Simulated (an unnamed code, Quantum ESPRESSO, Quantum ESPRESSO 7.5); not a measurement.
# Sr(111), 5 layers: capacitance across a vacuum gap

How does the Fermi level of Sr(111), 5 layers move as charge is added against a counter-electrode?

Calculated with Quantum ESPRESSO 7.5; plane-wave DFT, PBE, GBRV ultrasoft pseudopotentials (geometry by the unnamed code with PAW datasets; geometry under PBE).

The experiments to compare with:

“Anisotropic work function of elemental crystals” (2019, arxiv:1902.07811) quotes from earlier work for Sr (polycrystalline sample, no single face): work function, loosely compared (polycrystalline sample, no single face) 2.59 eV.

**1. The starting structure**

The cell holds 5 atoms: 5 Sr. Cell: a = 4.299 Å, b = 4.299 Å, c = 29.041 Å, α = 90.0°, β = 90.0°, γ = 60.0°. It derives from Sr. Vacuum lies along c.

**2. Geometry from the unnamed code**

A relaxation in the unnamed code fixes the structure of this slab for the runs on it.

input.yaml reads:

```yaml
crystal:
  lattice:
    - [4.2992092296, 0.0, 0.0]
    - [2.1496046148, 3.723224409, 0.0]
    - [0.0, 0.0, 29.0411585467]
  atoms:
    - { symbol: Sr, position: [0.6666666667, 0.6666666667, 0.2582541598] }
    - { symbol: Sr, position: [0.0, 0.0, 0.3791270799] }
    - { symbol: Sr, position: [0.3333333333, 0.3333333333, 0.5] }
    - { symbol: Sr, position: [0.6666666667, 0.6666666667, 0.6208729201] }
    - { symbol: Sr, position: [0.0, 0.0, 0.7417458402] }
kpoints:
  mp_grid: { grid: [6, 6, 1] }
hamiltonian:
  xc: pbe
scf:
  occupations: { method: fermi_dirac, width: 0.1 }
  convergence: { dr2_threshold: 1.0e-08 }
efield:
  axis: 3
  dipole_correction: true
  ramp_position: 0.97
  ramp_width: 0.04
relax:
  f_tol: 0.01
  constraints: [{ sites: [0, 1, 2] }]
output:
  write_potential: true
  write_density: true
  volumetric_format: npy
```

The run is started by

```
dft run input.yaml --threads 4 --pin off --max-ram 8192MiB --backend cpu --events-out ev --progress --plain --runs-dir out
```

Numbers of over 12 decimals in the logs are rounded to 6 here.

The program printed:

```text
Engine: dft, aarch64-unknown-linux-gnu
Pseudopotentials: kind: paw
Pseudopotential: Sr, paw, valence charge 10, recommended cutoff 420 eV (normal), Sr.paw
Functional definition: PBE
  parameter kappa = 0.804
  parameter beta = 0.066725
  exchange = pbe_x(kappa = kappa, mu = beta*pi^2/3)
  correlation = pbe_c(beta = beta)
Crystal: 5 atoms, lattice volume = 464.860 Å³
Basis set: ecut = 420 eV, 9007 PW (Γ), exchange–correlation on 60×60×400 points (8 copies of the dense FFT grid, shifted against one another)
Bands: 30, of which v1, the nominal top of the filled ones, is band 25 counted from 1 (24 counted from 0)
Symmetry: 6 space group operations
k-points: 7 of 36 (time reversal used)
Non-local potential: Sr, projectors of the file, l = 0: 3, l = 1: 2, l = 2: 2
PAW form: soft (Blöchl's): semilocal exchange-correlation on the pseudo side does not see the compensation charge
PAW one-centre angular grid: Sr, 110 points (default); XC on 64 Gauss nodes
Initial density: superposition of atomic densities (neutral atoms: chi_scale 0, normalization atom), corrected by the library's trained network
Initial wavefunctions: pseudopotential atomic-orbital guess
Functional: x = pbe(κ = 0.804, μ = 0.219515), c = pbe(β = 0.066725)
SCF iter   1: F=—  HF=-17720.567935 eV  |F-HF|=—  |Δ(HF+E_count)|=         —  Δρ=2.74e-3  dr2=2.36e0  ethr=1.77e-3  p=0.003 e·Å  D=1.26e-3 V/Å  ΔV_dip=-0.04 eV  dr2_dipole=1.84e-2  V_vac-E_F(+/−)=2.57/2.60 eV  ⟨swp⟩=14.9  Hψ=2974  notcnv=0
efield: sawtooth ramp at fractional position 0.9700 (set: `efield.ramp_position`, or a place that a band, a saddle search or an elastic batch's reference lends), width 0.0400; the density the first Hamiltonian is built on has a dipole p = 0.003 e·Å; the dipole correction subtracts the counter field D = 1.26e-3 V/Å, which shifts the + side's vacuum level by -0.04 eV against the − side's; the planar-averaged density in the ramp window peaks in size at 3.9e-5 e/Å³
automatic band count: the SCF goes on with 35 bands, as 30 were too few: the levels above may hold too much charge
preconditioner: auto → LDOS  [metal: Δε(μ)=0.053 eV  Ē_g=2.212 eV  σ=0.100 eV  W_gap=0.13  n_scr=58 (ndim 8)  ℏωp=5.4 eV  f_vac=0.340  D(μ)=7.99/eV (n_scr^D=46)  β→1.0]
SCF iter   2: F=—  HF=-17720.506364 eV  |F-HF|=—  |Δ(HF+E_count)|=   6.16e-2  Δρ=8.54e-4  dr2=1.45e-2  ethr=1.77e-3  p=0.001 e·Å  D=4.59e-4 V/Å  ΔV_dip=-0.01 eV  dr2_dipole=2.69e-4  V_vac-E_F(+/−)=2.70/2.72 eV  ⟨swp⟩=2.0  Hψ=311  notcnv=0
SCF iter   3: F=—  HF=-17720.507631 eV  |F-HF|=—  |Δ(HF+E_count)|=   1.27e-3  Δρ=4.08e-4  dr2=4.80e-3  ethr=2.90e-5  p=0.000 e·Å  D=1.43e-4 V/Å  ΔV_dip=-0.00 eV  dr2_dipole=5.55e-7  V_vac-E_F(+/−)=2.71/2.71 eV  ⟨swp⟩=2.6  Hψ=442  notcnv=0
SCF iter   4: F=—  HF=-17720.507549 eV  |F-HF|=—  |Δ(HF+E_count)|=   8.23e-5  Δρ=9.89e-5  dr2=3.66e-4  ethr=9.60e-6  p=0.000 e·Å  D=9.66e-5 V/Å  ΔV_dip=-0.00 eV  dr2_dipole=1.62e-6  V_vac-E_F(+/−)=2.71/2.71 eV  ⟨swp⟩=1.4  Hψ=303  notcnv=0
SCF iter   5: F=—  HF=-17720.507556 eV  |F-HF|=—  |Δ(HF+E_count)|=   6.55e-6  Δρ=3.02e-5  dr2=9.69e-6  ethr=7.31e-7  p=0.000 e·Å  D=5.76e-5 V/Å  ΔV_dip=-0.00 eV  dr2_dipole=5.34e-7  V_vac-E_F(+/−)=2.71/2.71 eV  ⟨swp⟩=1.7  Hψ=296  notcnv=0
SCF iter   6: F=—  HF=-17720.506933 eV  |F-HF|=—  |Δ(HF+E_count)|=   6.23e-4  Δρ=1.09e-5  dr2=1.33e-6  ethr=1.94e-8  p=0.000 e·Å  D=3.23e-5 V/Å  ΔV_dip=-0.00 eV  dr2_dipole=1.19e-9  V_vac-E_F(+/−)=2.71/2.71 eV  ⟨swp⟩=2.4  Hψ=425  notcnv=0
SCF iter   7: F=—  HF=-17720.506932 eV  |F-HF|=—  |Δ(HF+E_count)|=   1.22e-7  Δρ=2.80e-6  dr2=1.02e-7  ethr=2.66e-9  p=0.000 e·Å  D=2.65e-5 V/Å  ΔV_dip=-0.00 eV  dr2_dipole=1.89e-11  V_vac-E_F(+/−)=2.71/2.71 eV  ⟨swp⟩=2.0  Hψ=372  notcnv=0
SCF iter   8: F=-17720.506932 eV  HF=-17720.506932 eV  |F-HF|=8.28e-9  |Δ(HF+E_count)|=   2.56e-8  Δρ=7.76e-7  dr2=9.35e-9  ethr=2.00e-11  p=0.000 e·Å  D=2.33e-5 V/Å  ΔV_dip=-0.00 eV  dr2_dipole=6.40e-11  V_vac-E_F(+/−)=2.71/2.71 eV  ⟨swp⟩=11.0  Hψ=1841  notcnv=0
WARN: efield: at this solve's end the planar-averaged density reaches 1.55e-5 e/Å³ inside the ramp window [0.9356, 0.0444] (bound 1e-5 e/Å³); the window's nearer edge stands 5.63 Å from this solve's nearest atom along the axis. Its work functions, free energy, forces, stress, dipole, levels and responses can be off, and this figure does not tell by how much. A short vacuum, a low `basis.ecutwfc` or `basis.ecutrho_ratio` and negative occupations (`scf.occupations.method`) can put density there. See the manual's quickstart, § The vacuum guard
SCF 1 converged in 8 iterations: F = -17720.506932 eV  dr2 = 9.35e-9
  greatest PAW one-centre occupation: 0.988 electrons in one spin orbital (limit 2), on the Sr atom at site 0 (counted from 0), in its partial waves of l = 0
relax step   1: F+E_penalty+E_count = -17720.50693246 eV  Δ(F+E_penalty+E_count) = +0.000e0 eV  max|allowed force component| = 6.820e-2 eV/Å  Δτ_max = 0.0000 Å  (8 SCF iters, accepted)
Bands: 35, of which v1, the nominal top of the filled ones, is band 25 counted from 1 (24 counted from 0)
Initial density: handed on by an earlier stage of this run
Initial wavefunctions: those handed on with the density
iter 1 solved again at ethr=3.35e-5 eV; its pass at ethr=3.10e-3 eV (dr2=1.68e-2 eV) is discarded
SCF iter   1: F=—  HF=-17720.510572 eV  |F-HF|=—  |Δ(HF+E_count)|=         —  Δρ=3.91e-4  dr2=1.47e-2  ethr=3.35e-5  p=0.000 e·Å  D=2.33e-5 V/Å  ΔV_dip=-0.00 eV  dr2_dipole=1.08e-4  V_vac-E_F(+/−)=2.72/2.72 eV  ⟨swp⟩=2.4  Hψ=814  notcnv=0
efield: sawtooth ramp at fractional position 0.9700 (set: `efield.ramp_position`, or a place that a band, a saddle search or an elastic batch's reference lends), width 0.0400; the density the first Hamiltonian is built on has a dipole p = 0.000 e·Å; the dipole correction subtracts the counter field D = 2.33e-5 V/Å, which shifts the + side's vacuum level by -0.00 eV against the − side's; the planar-averaged density in the ramp window peaks in size at 1.6e-5 e/Å³
preconditioner: auto → LDOS  [metal: Δε(μ)=0.026 eV  Ē_g=2.172 eV  σ=0.100 eV  W_gap=0.07  n_scr=58 (ndim 8)  ℏωp=5.4 eV  f_vac=0.346  D(μ)=7.66/eV (n_scr^D=32)  β→1.0]
SCF iter   2: F=—  HF=-17720.509874 eV  |F-HF|=—  |Δ(HF+E_count)|=   6.97e-4  Δρ=1.32e-4  dr2=6.45e-4  ethr=2.94e-5  p=0.003 e·Å  D=9.79e-4 V/Å  ΔV_dip=-0.03 eV  dr2_dipole=5.36e-4  V_vac-E_F(+/−)=2.68/2.71 eV  ⟨swp⟩=1.3  Hψ=252  notcnv=0
[...]
WARN: efield: at this solve's end the planar-averaged density reaches 1.25e-5 e/Å³ inside the ramp window [0.9356, 0.0444] (bound 1e-5 e/Å³); the window's nearer edge stands 5.74 Å from this solve's nearest atom along the axis. Its work functions, free energy, forces, stress, dipole, levels and responses can be off, and this figure does not tell by how much. A short vacuum, a low `basis.ecutwfc` or `basis.ecutrho_ratio` and negative occupations (`scf.occupations.method`) can put density there. See the manual's quickstart, § The vacuum guard
SCF 3 converged in 9 iterations: F = -17720.510825 eV  dr2 = 6.84e-10
relax step   3: F+E_penalty+E_count = -17720.51082530 eV  Δ(F+E_penalty+E_count) = -1.554e-3 eV  max|allowed force component| = 1.235e-2 eV/Å  Δτ_max = 0.0587 Å  (9 SCF iters, accepted)
SCF iter   1: F=—  HF=-17720.511521 eV  |F-HF|=—  |Δ(HF+E_count)|=         —  Δρ=2.67e-4  dr2=9.06e-3  ethr=1.85e-4  p=0.002 e·Å  D=7.80e-4 V/Å  ΔV_dip=-0.02 eV  dr2_dipole=2.36e-3  V_vac-E_F(+/−)=2.69/2.71 eV  ⟨swp⟩=4.4  Hψ=556  notcnv=0
efield: sawtooth ramp at fractional position 0.9700 (set: `efield.ramp_position`, or a place that a band, a saddle search or an elastic batch's reference lends), width 0.0400; the density the first Hamiltonian is built on has a dipole p = 0.002 e·Å; the dipole correction subtracts the counter field D = 7.80e-4 V/Å, which shifts the + side's vacuum level by -0.02 eV against the − side's; the planar-averaged density in the ramp window peaks in size at 1.2e-5 e/Å³
preconditioner: auto → LDOS  [metal: Δε(μ)=0.026 eV  Ē_g=2.176 eV  σ=0.100 eV  W_gap=0.07  n_scr=58 (ndim 8)  ℏωp=5.4 eV  f_vac=0.350  D(μ)=7.55/eV (n_scr^D=32)  β→1.0]
SCF iter   2: F=—  HF=-17720.511603 eV  |F-HF|=—  |Δ(HF+E_count)|=   8.20e-5  Δρ=1.16e-4  dr2=3.94e-3  ethr=1.81e-5  p=0.004 e·Å  D=1.69e-3 V/Å  ΔV_dip=-0.05 eV  dr2_dipole=3.96e-3  V_vac-E_F(+/−)=2.67/2.71 eV  ⟨swp⟩=1.6  Hψ=316  notcnv=0
SCF iter   3: F=—  HF=-17720.511582 eV  |F-HF|=—  |Δ(HF+E_count)|=   2.08e-5  Δρ=4.13e-5  dr2=4.63e-4  ethr=7.87e-6  p=0.003 e·Å  D=1.27e-3 V/Å  ΔV_dip=-0.04 eV  dr2_dipole=4.24e-4  V_vac-E_F(+/−)=2.67/2.71 eV  ⟨swp⟩=1.0  Hψ=245  notcnv=0
SCF iter   4: F=—  HF=-17720.511594 eV  |F-HF|=—  |Δ(HF+E_count)|=   1.14e-5  Δρ=2.55e-5  dr2=5.38e-5  ethr=9.27e-7  p=0.003 e·Å  D=1.01e-3 V/Å  ΔV_dip=-0.03 eV  dr2_dipole=3.26e-5  V_vac-E_F(+/−)=2.68/2.71 eV  ⟨swp⟩=1.4  Hψ=248  notcnv=0
SCF iter   5: F=—  HF=-17720.511575 eV  |F-HF|=—  |Δ(HF+E_count)|=   1.93e-5  Δρ=6.63e-6  dr2=8.97e-6  ethr=1.08e-7  p=0.003 e·Å  D=9.94e-4 V/Å  ΔV_dip=-0.03 eV  dr2_dipole=6.71e-6  V_vac-E_F(+/−)=2.68/2.71 eV  ⟨swp⟩=1.9  Hψ=261  notcnv=0
SCF iter   6: F=—  HF=-17720.510983 eV  |F-HF|=—  |Δ(HF+E_count)|=   5.92e-4  Δρ=2.46e-6  dr2=9.39e-7  ethr=1.79e-8  p=0.002 e·Å  D=9.68e-4 V/Å  ΔV_dip=-0.03 eV  dr2_dipole=1.02e-6  V_vac-E_F(+/−)=2.68/2.71 eV  ⟨swp⟩=1.6  Hψ=257  notcnv=0
SCF iter   7: F=—  HF=-17720.510983 eV  |F-HF|=—  |Δ(HF+E_count)|=   2.98e-8  Δρ=5.66e-7  dr2=9.30e-8  ethr=1.88e-9  p=0.002 e·Å  D=9.56e-4 V/Å  ΔV_dip=-0.03 eV  dr2_dipole=1.05e-7  V_vac-E_F(+/−)=2.68/2.71 eV  ⟨swp⟩=2.0  Hψ=279  notcnv=0
SCF iter   8: F=-17720.510983 eV  HF=-17720.510983 eV  |F-HF|=2.89e-9  |Δ(HF+E_count)|=   6.20e-9  Δρ=3.43e-7  dr2=1.40e-9  ethr=2.00e-11  p=0.002 e·Å  D=9.51e-4 V/Å  ΔV_dip=-0.03 eV  dr2_dipole=4.17e-10  V_vac-E_F(+/−)=2.68/2.71 eV  ⟨swp⟩=9.0  Hψ=1838  notcnv=0
WARN: efield: at this solve's end the planar-averaged density reaches 1.16e-5 e/Å³ inside the ramp window [0.9356, 0.0444] (bound 1e-5 e/Å³); the window's nearer edge stands 5.77 Å from this solve's nearest atom along the axis. Its work functions, free energy, forces, stress, dipole, levels and responses can be off, and this figure does not tell by how much. A short vacuum, a low `basis.ecutwfc` or `basis.ecutrho_ratio` and negative occupations (`scf.occupations.method`) can put density there. See the manual's quickstart, § The vacuum guard
SCF 4 converged in 8 iterations: F = -17720.510983 eV  dr2 = 1.40e-9
relax step   4: F+E_penalty+E_count = -17720.51098260 eV  Δ(F+E_penalty+E_count) = -1.573e-4 eV  max|allowed force component| = 1.884e-3 eV/Å  Δτ_max = 0.0334 Å  (8 SCF iters, accepted)
NSCF: frozen V_eff on 7 k-points
the band table was solved once a step of the walk had ended and its energy, with any forces and stress, was formed, with the checks that follow a solve (1366 applications of the Hamiltonian). They found nothing against the state; the energy, forces and stress were not computed again (output.eigenvalues in the input reference)
WARN: The output density's exchange-correlation potential varies sharply where the density is thin. Do not read a vacuum level from v_tot or v_xc, or from such a field of the output density. On a cell that repeats whose density bears no net charge and no dipole along the vacuum's axis use v_es (v_loc + v_h of the components); under efield.dipole_correction with no amplitude use v_es + v_field, which holds any externa [...]
SCF converged after 8 iterations
Free energy (F): -17720.510983 eV
Harris-Foulkes:  -17720.510983 eV  (|F-HF|=2.89e-9)
Internal energy: -17720.262181 eV  (E = F + TS)
E sigma→0 (E₀):  -17720.386582 eV
Entropy (-TS):   -0.248802 eV (-49.760 meV/atom)
Fermi energy:    1.996663 eV
Dipole field:    D = 0.000933 V/Å  (p = 0.002396 e·Å, saw-weighted, corrected)
Work function:   Φ+ = 2.6823 eV   Φ− = 2.7094 eV
Levels:          The Fermi level and band energies are counted from a zero that moves with the ramp; work functions are not
Vacuum region:   at the solve's end the planar-averaged density reaches 1.16e-5 e/Å³ inside the ramp window [0.9356, 0.0444] (bound 1e-5 e/Å³)
--- Per-component energies (eV) ---
  E_band       = -840.311067
  E_kinetic    = 1205.448322
  E_local      = -15386.806558  (includes V_loc(G=0)·N_el)
  E_nonlocal   = 1014.466613
  E_hartree    = 6662.356522
  E_xc         = -854.877191
  E_vxc        = -794.546067  (∫ρ·V_xc dr)
  E_paw        = -13473.591726  (= ΣΔE_a)
  E_vpaw       = -203.575416  (= ΣTr[D̂ρ^β])
  E_aug_tail   = -0.000006  (compensation charges beyond the density's cutoff)
  E_efield     = 0.000001  (sawtooth field / dipole correction)
  E_vefield    = -0.011858  (∫n·V_field dr)
  E_ewald      = 3112.741843
  E_smearing   = -0.248802  (= −TS)
  E_closure    = 0.000000  (closes the sum)
  Σ components = -17720.510983   (vs F -17720.510983, Δ=0.00e0)
--- Forces (eV/Å), atoms counted from 1 ---
  atom   1  Sr     0.00000000     0.00000000     0.06988738
  atom   2  Sr     0.00000000    -0.00000000    -0.04429693
  atom   3  Sr    -0.00000000     0.00000000    -0.02786627
  atom   4  Sr    -0.00000000     0.00000000     0.00188447
  atom   5  Sr    -0.00000000    -0.00000000     0.00038798
  max |Σ_I F_I| component: 3.36e-6 eV/Å
--- Band table (eV; the first three rows and the last of 7) ---
  k-point 0: bands = [... 21 lower, -1.2119, -0.7008, -0.0492, 0.5882, 2.0839, 2.3096, 2.6783, 3.1315, ... 6 higher]
  k-point 1: bands = [... 21 lower, -0.8405, -0.3393, 0.3064, 0.9543, 2.1065, 2.4189, 2.7624, 3.1220, ... 6 higher]
  k-point 2: bands = [... 21 lower, 0.1310, 0.5685, 1.1378, 1.7330, 2.1524, 2.4772, 2.6064, 2.6995, ... 6 higher]
  k-point 6: bands = [... 21 lower, 1.8453, 1.8495, 1.9734, 2.0146, 2.0195, 2.1695, 2.3360, 2.3493, ... 6 higher]
--- Relaxed structure (4 steps of the walk, 4 accepted, 0 SCFs on fresh bases) ---
  F+E_penalty+E_count = -17720.51098260 eV   max|allowed force component| = 1.884e-3 eV/Å
  atoms:
    - { symbol: Sr, position: [0.666667, 0.666667, 0.2582541598] }
    - { symbol: Sr, position: [0.0, 0.0, 0.379127] }
    - { symbol: Sr, position: [0.333333, 0.333333, 0.5] }
    - { symbol: Sr, position: [0.666667, 0.666667, 0.619552] }
    - { symbol: Sr, position: [0, 0, 0.736863] }
```

Run time: 19 s. Hardware: 4 threads of Arm Neoverse N1, shared host; peak memory 0.68 GiB.

Step by step:

```csv
step,energy less that of the first step (eV),largest force component (eV/Å)
1,0.0000,0.0682
2,-0.0023,0.0457
3,-0.0039,0.0124
4,-0.0041,0.0019
```

The atoms that moved most (Å):

```csv
atom,dx,dy,dz,length
Sr5,0.000,0.000,-0.142,0.142
Sr4,0.000,0.000,-0.038,0.038
```

 Held were the atoms numbered 1, 2 and 3; the forces quoted are those on the free ones.

This step gave:

| Item | Value |
| --- | --- |
| free energy | -17720.5110 eV |
| energy at zero smearing | -17720.3866 eV |
| smearing term TS | 0.2488 eV |
| Fermi energy | 1.997 eV |
| gap by band count | 0.004931 eV |
| symmetry operations | 6 |
| work function of the upper face | 2.682 eV |
| work function of the lower face | 2.709 eV |
| dipole along the normal | 0.002396 e·Å |

(Continued in part 2 of 6.)

[Logs are printed without paths, hosts, clocks, repeated set-up lines and the standing remarks that a program may print on its own settings, such as how far it seeks lower states.]

[Hosts, paths, dates, database ids (printed as entryN), source tags and the programs' standing remarks are cut or masked in the printed files.]

[Maps of the electrostatic potential energy from the unnamed code leave out the sawtooth potential of an applied field or a dipole correction, so their vacuum need not be flat; planar profiles and work functions include it.]
